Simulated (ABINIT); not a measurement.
An input for ABINIT 10.8.3.22 (patched build) (CsI (Fm-3m)):

```
acell 3*1.0 Angstrom
rprim 
  -0.000000000000 3.905081252000 3.905081252000
  3.905081252000 0.000000000000 3.905081252000
  3.905081252000 3.905081252000 0.000000000000
ntypat 2
znucl 55 53
natom 2
typat 1 2
xred 
  0.000000000000 0.000000000000 0.000000000000
  0.500000000000 0.500000000000 0.500000000000
pp_dirpath "pseudos"
pseudos "Cs.upf, I.upf"
ecut 31
ngkpt 2 2 2
nshiftk 1
shiftk 0 0 0
kptopt 1
chksymbreak 0
istwfk *1
occopt 1
irdwfk 1
optdriver 3
nband 97
ecuteps 4.5
inclvkb 2
awtr 1
symchi 1
gwcalctyp 2
nfreqre 6
freqremax 40 eV
nfreqim 4
spmeth 1
nomegasf 120
indata_prefix "in"
outdata_prefix "out"
tmpdata_prefix "tmp"
```

```sh
abinit run.abi > log
```

Q: Estimate wall time and host memory on 1 MPI rank of Arm Neoverse V2, shared host.

It took 17 s; on shared hardware allow 8.5 s to 34 s. Peak host memory was 0.57 GiB.

[Paths, hosts, dates, memory and timing lines, banners, echoed tables and standing remarks are left out of the program output.]

[Logs are printed without paths, hosts, clocks, repeated set-up lines and the standing remarks that a program may print on its own settings, such as how far it seeks lower states.]

[Runs of the session that timed out or met a known fault of the program may be left out.]

[Hosts, paths, dates, database ids (printed as entryN), source tags and the programs' standing remarks are cut or masked in the printed files.]

[G0W0 gaps are taken among the corrected bands and points alone; a level outside them can change the order at an edge.]

[Where the unnamed code stands beside ABINIT at settings called matched, ABINIT's density can come from a denser mesh and the files from another edition; pairs whose starting gaps differed by over 0.03 eV were left out, so agreement reads better than it is.]
